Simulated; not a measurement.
# The hydrogen on a lattice site H_O in In2O3 (R-3c) at charge +2

One charge state (+2) of a hydrogen on a lattice site in In2O3 (R-3c), run in a cell of 80 host atoms with 1 O taken out and 1 H put in.

Program: an electronic-structure code. Level of theory: plane-wave PAW DFT, r2SCAN; relaxation and single points of a defect supercell at fixed charge in a uniform background. Results are calculated unless marked as measured.

## (1) The starting structure

The cell holds 80 atoms: 32 In, 47 O and 1 H. Its edges and angles: a = 11.607 Å, b = 11.607 Å, c = 11.607 Å, α = 56.7°, β = 56.7°, γ = 56.7°. It derives from In2O3 (space group R-3c). Nearest the centre at fractional (0.523, 0.375, 0.727): H55 at 0.00 Å, In74 at 2.13 Å, In53 at 2.13 Å, In12 at 2.26 Å, In11 at 2.26 Å, O6 at 2.83 Å, O37 at 2.83 Å, O38 at 2.95 Å. The cell carries charge +2.

The host's dielectric constants go in as inputs: (5.22, 5.22, 4.98) for the electrons alone, (12.14, 12.14, 15.15) with the ions, computed on the host (DFPT, PBEsol, on the r2SCAN cell), and a cell off the functional's own equilibrium shifts the ionic part.

The cell's shortest repeat is 11.0 Å.

The run is spin-polarised, with the moment locked to 1 μB.

## (2) Geometry, r2SCAN

Random displacements of about 0.05 Å break the site symmetry at the start, so that the relaxation can reach a distorted minimum if there is one. Forces are taken at one point at (¼, ¼, ¼). The cell holds 2 electrons fewer than the neutral one, with a uniform background that keeps it neutral on the whole. The electron count is odd, so at least one spin is unpaired; this run locks the moment at 1 μB.

Input file qp2_M1.relax/input.yaml:

```yaml
crystal:
  lattice:
    - [5.50869548, 3.18044685, 9.70899349]
    - [-5.50869548, 3.18044685, 9.70899349]
    - [0.0, -6.36089361, 9.70899352]
  atoms:
    - { symbol: In, position: [0.32146711, 0.32146711, 0.32146711] }
    - { symbol: In, position: [0.42853289, 0.42853289, 0.42853289] }
    - { symbol: In, position: [0.17853289, 0.17853289, 0.17853289] }
    - { symbol: In, position: [0.07146711, 0.07146711, 0.07146711] }
    - { symbol: O, position: [0.02329444, 0.375, 0.22670556] }
    - { symbol: O, position: [0.375, 0.22670556, 0.02329444] }
    - { symbol: O, position: [0.22670556, 0.02329444, 0.375] }
    - { symbol: O, position: [0.47670556, 0.125, 0.27329444] }
    - { symbol: O, position: [0.27329444, 0.47670556, 0.125] }
    - { symbol: O, position: [0.125, 0.27329444, 0.47670556] }
    - { symbol: In, position: [0.32146711, 0.32146711, 0.82146711] }
    - { symbol: In, position: [0.42853289, 0.42853289, 0.92853289] }
    - { symbol: In, position: [0.17853289, 0.17853289, 0.67853289] }
    - { symbol: In, position: [0.07146711, 0.07146711, 0.57146711] }
    - { symbol: O, position: [0.02329444, 0.375, 0.72670556] }
    - { symbol: O, position: [0.375, 0.22670556, 0.52329444] }
    - { symbol: O, position: [0.22670556, 0.02329444, 0.875] }
    - { symbol: O, position: [0.47670556, 0.125, 0.77329444] }
    - { symbol: O, position: [0.27329444, 0.47670556, 0.625] }
    - { symbol: O, position: [0.125, 0.27329444, 0.97670556] }
    - { symbol: In, position: [0.32146711, 0.82146711, 0.32146711] }
    - { symbol: In, position: [0.42853289, 0.92853289, 0.42853289] }
    - { symbol: In, position: [0.17853289, 0.67853289, 0.17853289] }
    - { symbol: In, position: [0.07146711, 0.57146711, 0.07146711] }
    - { symbol: O, position: [0.02329444, 0.875, 0.22670556] }
    - { symbol: O, position: [0.375, 0.72670556, 0.02329444] }
    - { symbol: O, position: [0.22670556, 0.52329444, 0.375] }
    - { symbol: O, position: [0.47670556, 0.625, 0.27329444] }
    - { symbol: O, position: [0.27329444, 0.97670556, 0.125] }
    - { symbol: O, position: [0.125, 0.77329444, 0.47670556] }
    - { symbol: In, position: [0.32146711, 0.82146711, 0.82146711] }
    - { symbol: In, position: [0.42853289, 0.92853289, 0.92853289] }
    - { symbol: In, position: [0.17853289, 0.67853289, 0.67853289] }
    - { symbol: In, position: [0.07146711, 0.57146711, 0.57146711] }
    - { symbol: O, position: [0.02329444, 0.875, 0.72670556] }
    - { symbol: O, position: [0.375, 0.72670556, 0.52329444] }
    - { symbol: O, position: [0.22670556, 0.52329444, 0.875] }
    - { symbol: O, position: [0.47670556, 0.625, 0.77329444] }
    - { symbol: O, position: [0.27329444, 0.97670556, 0.625] }
    - { symbol: O, position: [0.125, 0.77329444, 0.97670556] }
    - { symbol: In, position: [0.82146711, 0.32146711, 0.32146711] }
    - { symbol: In, position: [0.92853289, 0.42853289, 0.42853289] }
    - { symbol: In, position: [0.67853289, 0.17853289, 0.17853289] }
    - { symbol: In, position: [0.57146711, 0.07146711, 0.07146711] }
    - { symbol: O, position: [0.52329444, 0.375, 0.22670556] }
    - { symbol: O, position: [0.875, 0.22670556, 0.02329444] }
    - { symbol: O, position: [0.72670556, 0.02329444, 0.375] }
    - { symbol: O, position: [0.97670556, 0.125, 0.27329444] }
    - { symbol: O, position: [0.77329444, 0.47670556, 0.125] }
    - { symbol: O, position: [0.625, 0.27329444, 0.47670556] }
    - { symbol: In, position: [0.82146711, 0.32146711, 0.82146711] }
    - { symbol: In, position: [0.92853289, 0.42853289, 0.92853289] }
    - { symbol: In, position: [0.67853289, 0.17853289, 0.67853289] }
    - { symbol: In, position: [0.57146711, 0.07146711, 0.57146711] }
    - { symbol: H, position: [0.52329444, 0.375, 0.72670556] }
    - { symbol: O, position: [0.875, 0.22670556, 0.52329444] }
    - { symbol: O, position: [0.72670556, 0.02329444, 0.875] }
    - { symbol: O, position: [0.97670556, 0.125, 0.77329444] }
    - { symbol: O, position: [0.77329444, 0.47670556, 0.625] }
    - { symbol: O, position: [0.625, 0.27329444, 0.97670556] }
    - { symbol: In, position: [0.82146711, 0.82146711, 0.32146711] }
    - { symbol: In, position: [0.92853289, 0.92853289, 0.42853289] }
    - { symbol: In, position: [0.67853289, 0.67853289, 0.17853289] }
    - { symbol: In, position: [0.57146711, 0.57146711, 0.07146711] }
    - { symbol: O, position: [0.52329444, 0.875, 0.22670556] }
    - { symbol: O, position: [0.875, 0.72670556, 0.02329444] }
    - { symbol: O, position: [0.72670556, 0.52329444, 0.375] }
    - { symbol: O, position: [0.97670556, 0.625, 0.27329444] }
    - { symbol: O, position: [0.77329444, 0.97670556, 0.125] }
    - { symbol: O, position: [0.625, 0.77329444, 0.47670556] }
    - { symbol: In, position: [0.82146711, 0.82146711, 0.82146711] }
    - { symbol: In, position: [0.92853289, 0.92853289, 0.92853289] }
    - { symbol: In, position: [0.67853289, 0.67853289, 0.67853289] }
    - { symbol: In, position: [0.57146711, 0.57146711, 0.57146711] }
    - { symbol: O, position: [0.52329444, 0.875, 0.72670556] }
    - { symbol: O, position: [0.875, 0.72670556, 0.52329444] }
    - { symbol: O, position: [0.72670556, 0.52329444, 0.875] }
    - { symbol: O, position: [0.97670556, 0.625, 0.77329444] }
    - { symbol: O, position: [0.77329444, 0.97670556, 0.625] }
    - { symbol: O, position: [0.625, 0.77329444, 0.97670556] }
  host:
    repeats: [2, 2, 2]
    atoms:
      - { symbol: In, position: [0.64293421, 0.64293421, 0.64293421] }
      - { symbol: In, position: [0.85706579, 0.85706579, 0.85706579] }
      # ... 8 more atoms of the perfect host
total_charge: 2
basis:
  ecutwfc: 500
  xc_grid: 2
hamiltonian:
  xc: r2scan
  pseudopotentials: { kind: paw, paw: { folder: soft_1 } }
kpoints:
  mp_grid: { grid: [1, 1, 1], shift: [0.25, 0.25, 0.25] }
magnetization:
  spin_polarized: true
  initial_magnetization: 1
  spin_locking: { lock_magnetization: hard }
scf:
  occupations: { method: fixed }
  max_iter: 100
output:
  forces: true
  charged_corrections:
    epsilon: [5.22, 5.22, 4.98]
    static_epsilon: [12.14, 12.14, 15.15]
    defect_position: [0.523294, 0.375, 0.726706]
relax:
  f_tol: 0.02
  max_steps: 80
  random_displacement: { amplitude: 0.05, seed: 8678 }
checkpoint:
  write: "../qp2_M1.relax.run"
  compress: false
  write_wavefunctions: true
  write_every: 100000
```

Launch:

```bash
dft run input.yaml --threads 4 --pin off --max-ram 15073MiB --backend cpu --events-out ev --progress --plain --runs-dir out
```

Numbers of over 12 decimals in the logs are rounded to 6 here.

Log:

```text
[... repeated set-up lines and file paths are left out, and long positions are rounded to six places ...]
Warning: This run holds its total moment fixed (magnetization.spin_locking.lock_magnetization: hard) and mixes its density by anderson or broyden (scf.mixing.algorithm, typed or taken by auto). [...]
Engine: dft, aarch64-unknown-linux-gnu
Pseudopotentials: kind: paw
Pseudopotential: In, paw, valence charge 13, recommended cutoff 500 eV (meta_gga), soft_1/In.paw
Pseudopotential: O, paw, valence charge 6, recommended cutoff 500 eV (meta_gga), soft_1/O.paw
Pseudopotential: H, paw, valence charge 1, recommended cutoff 500 eV (meta_gga), soft_1/H.paw
Functional definition: r2SCAN
  parameter k0 = 0.174
  parameter k1 = 0.065
  parameter a1 = 4.9479
  exchange = r2scan_x(k0 = k0, k1 = k1, a1 = a1)
  correlation = r2scan_c
Crystal: 80 atoms, lattice volume = 1020.616 Å³
Basis set: ecut = 500 eV, 25859 PW (Γ), exchange–correlation on 180×180×180 points (8 copies of the dense FFT grid, shifted against one another)
Bands: 429, of which v1, the nominal top of the filled ones, is band 349 counted from 1 (348 counted from 0)
Symmetry: 1 space group operations
k-points: 1
Non-local potential: In, projectors of the file, l = 0: 2, l = 1: 2, l = 2: 2, l = 3: 1
Non-local potential: O, projectors of the file, l = 0: 2, l = 1: 2, l = 2: 1
Non-local potential: H, projectors of the file, l = 0: 2, l = 1: 1
PAW form: soft (Blöchl's): semilocal exchange-correlation on the pseudo side does not see the compensation charge
PAW frozen core: In, regenerated for the run's functional (the file was generated under x = pbe(κ = 0.804, μ = 0.219515), c = pbe(β = 0.066725))
PAW frozen core: O, regenerated for the run's functional (the file was generated under x = pbe(κ = 0.804, μ = 0.219515), c = pbe(β = 0.066725))
PAW one-centre angular grid: In, 590 points (default); XC on 160 Gauss nodes
PAW one-centre angular grid: O, 302 points (default); XC on 160 Gauss nodes
PAW one-centre angular grid: H, 302 points (default); XC on 160 Gauss nodes
Initial density: superposition of atomic densities (chi_scale 0.1, normalization cell, long waves kept (reshape's long-wave potential 0.35 eV rms))
Starting moments: Σ|m| = 1 μB on 80 of 80 sites
Initial wavefunctions: pseudopotential atomic-orbital guess
Functional: x = r2scan, c = r2scan; τ floored in thin density (d = 2e-4 eV/Å³)
SCF iter   1: F=—  HF=-206365.202341 eV  |F-HF|=—  |Δ(HF+E_count)|=         —  Δρ=3.94e-2 (↑3.86e-2 ↓3.94e-2)  dr2=4.63e1  dr2_τ=8.95e-1  dr2_m=1.21e-1  M=1.000 μB ∫|m|=1.071 μB  β_m=1.20  ethr=3.10e-3  ⟨swp⟩=5.0  Hψ=2474  notcnv=0  defer=154
preconditioner: auto → Resta (q_TF=auto, 2.560 Å⁻¹)  ε∞=4.0  [insulator: Δε(μ)=0.041 eV  Ē_g=17.711 eV  n_scr=294 (ndim 8)  ℏωp=30.7 eV  f_vac=0.000  ε∞_Penn≈4.0]
spin=Collinear: Resta preconditioning applied to the charge; magnetization (m = ρ↑ − ρ↓) channel mixes plain (no charge-response kernel on spin).
SCF iter   2: F=—  HF=-206359.966220 eV  |F-HF|=—  |Δ(HF+E_count)|=    5.24e0  Δρ=2.71e-2 (↑2.71e-2 ↓2.70e-2)  dr2=2.17e1  dr2_τ=1.25e-1  dr2_m=3.44e-2  M=1.000 μB ∫|m|=1.202 μB  β_m=1.20  ethr=3.10e-3  ⟨swp⟩=3.0  Hψ=1634  notcnv=0  defer=156  κ⁻¹=1.0e0(r=1)
SCF iter   3: F=—  HF=-206356.936591 eV  |F-HF|=—  |Δ(HF+E_count)|=    3.03e0  Δρ=1.07e-2 (↑1.05e-2 ↓1.07e-2)  dr2=3.27e0  dr2_τ=3.88e-2  dr2_m=1.93e-2  M=1.000 μB ∫|m|=1.283 μB  β_m=1.20  ethr=3.10e-3  ⟨swp⟩=2.5  Hψ=1365  notcnv=0  defer=156  κ⁻¹=1.2e-1(r=2)
SCF iter   4: F=—  HF=-206356.555995 eV  |F-HF|=—  |Δ(HF+E_count)|=   3.81e-1  Δρ=8.85e-3 (↑4.77e-3 ↓8.85e-3)  dr2=1.23e0  dr2_τ=3.10e-2  dr2_m=1.51e-1  M=1.000 μB ∫|m|=1.305 μB  β_m=1.20  ethr=4.69e-4  ⟨swp⟩=2.5  Hψ=1574  notcnv=0  defer=157  κ⁻¹=5.9e-2(r=3)
SCF iter   5: F=—  HF=-206356.569870 eV  |F-HF|=—  |Δ(HF+E_count)|=   1.39e-2  Δρ=4.71e-3 (↑3.89e-3 ↓4.71e-3)  dr2=4.72e-1  dr2_τ=8.81e-3  dr2_m=1.39e-2  M=1.000 μB ∫|m|=1.263 μB  β_m=1.20  ethr=1.76e-4  ⟨swp⟩=2.0  Hψ=1017  notcnv=0  defer=157  κ⁻¹=6.7e-3(r=4)
SCF iter   6: F=—  HF=-206356.628962 eV  |F-HF|=—  |Δ(HF+E_count)|=   5.91e-2  Δρ=4.02e-3 (↑1.98e-3 ↓4.02e-3)  dr2=2.78e-1  dr2_τ=5.31e-3  dr2_m=3.10e-2  M=1.000 μB ∫|m|=1.265 μB  β_m=1.20  ethr=6.78e-5  ⟨swp⟩=2.0  Hψ=1043  notcnv=0  defer=157  κ⁻¹=2.5e-3(r=5)
SCF iter   7: F=—  HF=-206356.655955 eV  |F-HF|=—  |Δ(HF+E_count)|=   2.70e-2  Δρ=1.50e-3 (↑1.03e-3 ↓1.50e-3)  dr2=5.42e-2  dr2_τ=7.92e-4  dr2_m=2.82e-3  M=1.000 μB ∫|m|=1.250 μB  β_m=1.20  ethr=3.99e-5  ⟨swp⟩=2.0  Hψ=1018  notcnv=0  defer=157  κ⁻¹=1.7e-3(r=6)
SCF iter   8: F=—  HF=-206356.670175 eV  |F-HF|=—  |Δ(HF+E_count)|=   1.42e-2  Δρ=1.56e-3 (↑5.76e-4 ↓1.56e-3)  dr2=3.87e-2  dr2_τ=6.61e-4  dr2_m=4.93e-3  M=1.000 μB ∫|m|=1.254 μB  β_m=1.20  ethr=7.78e-6  ⟨swp⟩=2.5  Hψ=1326  notcnv=0  defer=157  κ⁻¹=3.7e-4(r=7)
SCF iter   9: F=—  HF=-206356.669844 eV  |F-HF|=—  |Δ(HF+E_count)|=   3.31e-4  Δρ=5.32e-4 (↑4.05e-4 ↓5.32e-4)  dr2=5.60e-3  dr2_τ=8.76e-5  dr2_m=3.23e-4  M=1.000 μB ∫|m|=1.250 μB  β_m=1.20  ethr=5.55e-6  ⟨swp⟩=2.0  Hψ=1036  notcnv=0  defer=157  κ⁻¹=1.6e-4(r=8)
[...]
relax step   6: F+E_penalty+E_count = -206358.54523303 eV  Δ(F+E_penalty+E_count) = -1.615e-3 eV  max|allowed force component| = 1.525e-2 eV/Å  Δτ_max = 0.0109 Å  (12 SCF iters, accepted)
NSCF: frozen V_eff on 1 k-points
the band table was solved once a step of the walk had ended and its energy, with any forces and stress, was formed, with the checks that follow a solve (3322 applications of the Hamiltonian). They found nothing against the state; [...]
iter 1 solved again at ethr=2.35e-12 eV; its pass at ethr=3.10e-3 eV (dr2=1.64e-8 eV) is discarded
SCF iter   1: F=—  HF=-206358.545233 eV  |F-HF|=—  |Δ(HF+E_count)|=         —  Δρ=9.11e-7 (↑7.19e-7 ↓9.11e-7)  dr2=1.64e-8  dr2_τ=2.39e-10  dr2_m=6.83e-10  M=1.000 μB ∫|m|=1.229 μB  β_m=1.20  ethr=2.35e-12  ⟨swp⟩=2.0  Hψ=2961  notcnv=0
SCF iter   2: F=-206358.545233 eV  HF=-206358.545233 eV  |F-HF|=3.87e-9  |Δ(HF+E_count)|=   2.91e-9  Δρ=6.03e-7 (↑5.50e-7 ↓6.03e-7)  dr2=8.20e-9  dr2_τ=9.51e-11  dr2_m=5.60e-11  M=1.000 μB ∫|m|=1.229 μB  ethr=2.35e-12  ⟨swp⟩=2.0  Hψ=1563  notcnv=0
SCF 7 converged in 2 iterations: F = -206358.545233 eV  dr2 = 8.20e-9
NSCF: frozen V_eff on 1 k-points
the band table was solved once a step of the walk had ended and its energy, with any forces and stress, was formed, with the checks that follow a solve (2358 applications of the Hamiltonian). They found nothing against the state; [...]
SCF converged after 2 iterations
Stability not checked: this state was not tested for a lower state beside it, because the mixer in use, unlike msr1, does not test its closes by its own steps (another_mixer; see scf.mixing.algorithm and scf.lower_state_search)
Magnetization: 1.0000 μB (349.0000 up, 348.0000 down)
Absolute magnetization: 1.2336 μB (∫|ρ↑−ρ↓|, with the PAW one-centre terms)
Spin contamination: 0.0011 ħ² per cell (⟨S²⟩ above its minimum at these occupations)
Per-site moments (μB) at R_I (Å): [(0.00139804, 0.876610), (0.00100558, 0.878486), (-3.177759273759174e-5, 0.876556), [... 77 left out ...]
Free energy (F): -206358.545233 eV
Harris-Foulkes:  -206358.545233 eV  (|F-HF|=3.87e-9)
Internal energy: -206358.545233 eV  (E = F + TS)
E sigma→0 (E₀):  -206358.545233 eV
Fermi energy:    8.383122 (↑ 8.350977, ↓ 8.383122) eV
--- Per-component energies (eV) ---
  E_band       = -284.440400
  E_kinetic    = 15014.752408
  E_local      = -45289.989176  (includes V_loc(G=0)·N_el)
  E_nonlocal   = 13002.097378
  E_hartree    = 17872.865591
  E_xc         = -7478.430787
  E_vxc        = -7726.380190  (∫ρ·V_xc dr)
  E_paw        = -143448.336577  (= ΣΔE_a)
  E_vpaw       = -11528.941004  (= ΣTr[D̂ρ^β])
  E_aug_tail   = 0.009235  (compensation charges beyond the density's cutoff)
  E_vtau       = 498.280063  (kinetic-family band-sum trace: ∫τ·v_τ [+ j·A + Jᵃ·Aᵃ] dr)
  E_ewald      = -56060.909658
  E_core_change = 29.396354  (= ΣΔE_core)
  E_smearing   = -0.000000  (= −TS)
  E_closure    = -0.000000  (closes the sum)
  E_deformation_potential = 35.231006  (in the stress; not in F)
  Σ components = -206358.545233   (vs F -206358.545233, Δ=0.00e0)
--- Forces (eV/Å), atoms counted from 1 ---
  atom   1  In     0.00126550    -0.00800888    -0.00078229
  atom   2  In    -0.00215675    -0.00504469    -0.00285683
  [... 3 atoms left out ...]
  atom   6  O     -0.00489509     0.00446933     0.00208655
  [... 4 atoms left out ...]
  atom  11  In     0.00962219     0.01242781     0.00681606
  atom  12  In     0.00935978     0.01338529    -0.00656773
  [... 5 atoms left out ...]
  atom  18  O     -0.00306865     0.00274822     0.00038927
  [... 18 atoms left out ...]
  atom  37  O      0.00247295    -0.00441640    -0.00518001
  atom  38  O      0.00594063    -0.00133831    -0.00175411
  [... 14 atoms left out ...]
  atom  53  In    -0.00478599    -0.00561794    -0.00155482
  [... 1 atom left out ...]
  atom  55  H      0.00921027     0.00550786     0.00126523
  [... 3 atoms left out ...]
  atom  59  O     -0.00234357    -0.01524220     0.00004785
  [... 14 atoms left out ...]
  atom  74  In     0.00081939    -0.00494549     0.00060327
  [... 6 atoms left out ...]
  max |Σ_I F_I| component: 5.13e-4 eV/Å
--- Charged-cell corrections in eV (Makov–Payne, q = +2.000 e, ε = [12.140, 12.140, 15.150]) ---
  F (periodic)     = -206358.545233  (uncorrected; the corrections below are reported, never added to it)
  E_corr1          = +0.631998  (monopole, q²α_M/2ε̄L, of the cell on which ε is isotropic)
  F Makov-Payne    = -206357.913235  (F + E_corr1; no measured alignment; for a localised charge, not one spread in a band: unchecked)
  no potential alignment in this run, which stands beside a crystal: run the host's input off dft write-host-input, and read the two finished runs by dft place-levels (neither reads a slab, a wire or a sheet, whose cell leaves a vacuum)
--- Band table (eV) ---
  k-point 0 ↑: bands = ["-10.0496", "-9.7801", "-9.7006", "-9.6825", [... 421 left out ...] "19.5911", "19.6615", "19.7744", "19.8360"]
  k-point 0 ↓: bands = ["-10.0122", "-9.7425", "-9.6729", "-9.6457", [... 421 left out ...] "19.6027", "19.6714", "19.7805", "19.8477"]
--- Relaxed structure (6 steps of the walk, 5 accepted, 0 SCFs on fresh bases) ---
  F+E_penalty+E_count = -206358.54523303 eV   max|allowed force component| = 1.525e-2 eV/Å
  atoms:
    - { symbol: In, position: [0.321373, 0.320249, 0.325035] }
    - { symbol: In, position: [0.429718, 0.427913, 0.428558] }
    [... 3 atoms left out ...]
    - { symbol: O, position: [0.378518, 0.230832, 0.014145] }
    [... 4 atoms left out ...]
    - { symbol: In, position: [0.310501, 0.317968, 0.827361] }
    - { symbol: In, position: [0.423215, 0.430947, 0.940116] }
    [... 5 atoms left out ...]
    - { symbol: O, position: [0.476441, 0.128787, 0.773063] }
    [... 18 atoms left out ...]
    - { symbol: O, position: [0.236549, 0.518089, 0.871949] }
    - { symbol: O, position: [0.477430, 0.620139, 0.774071] }
    [... 14 atoms left out ...]
    - { symbol: In, position: [0.680773, 0.174819, 0.675944] }
    [... 1 atom left out ...]
    - { symbol: H, position: [0.547483, 0.374650, 0.702613] }
    [... 3 atoms left out ...]
    - { symbol: O, position: [0.773416, 0.476537, 0.624584] }
    [... 14 atoms left out ...]
    - { symbol: In, position: [0.574384, 0.574200, 0.569751] }
    [... 6 atoms left out ...]
```

Wall time 11 min (4 threads of Arm Neoverse V2, shared host); peak memory 6.6 GiB.

The steps of the relaxation:

```tsv
step	energy less that of the first step (eV)	largest force component (eV/Å)
1	0.0000	1.5946
2	-1.5197	0.8736
3	-1.8268	0.2565
4	-1.7452	0.3949
5	-1.8723	0.0438
6	-1.8739	0.0153
```

Relaxation step 4 was tried and not accepted.

The atoms that moved most (Å, from the sites as typed, ahead of the random displacement, the mean shift of all atoms taken out):

```tsv
atom	dx	dy	dz	length
H55	0.129	0.228	-0.002	0.262
In12	-0.049	-0.084	0.085	0.129
In11	-0.047	-0.084	-0.083	0.127
O37	0.077	0.033	0.016	0.085
O6	-0.009	0.082	-0.014	0.083
O9	-0.030	-0.063	0.011	0.071
O20	-0.039	-0.058	-0.009	0.070
O19	0.038	0.001	0.047	0.061
```

The largest force component ends at 0.0153 eV/Å, within the tolerance of 0.02 eV/Å. The energy fell by 1.87 eV, counted from the randomly displaced start.

Neighbours of H55 at the end:

```tsv
atom	distance (Å)
In74	2.045
In53	2.047
In11	2.581
In12	2.585
O50	2.950
O59	2.952
O18	2.962
O38	2.963
O37	2.976
O6	2.980
```

(Continued in part 2 of 2.)

[Logs are printed without paths, hosts, clocks, repeated set-up lines and the standing remarks that a program may print on its own settings, such as how far it seeks lower states.]

[Hosts, paths, dates, database ids (printed as entryN), source tags and the programs' standing remarks are cut or masked in the printed files.]

[A defect's name tells the site on which it was built; relaxed atoms can leave that site.]

[For some hosts the program warned that the k-mesh of the response run may be too coarse for force constants and the static dielectric constant; such warnings are not shown here.]
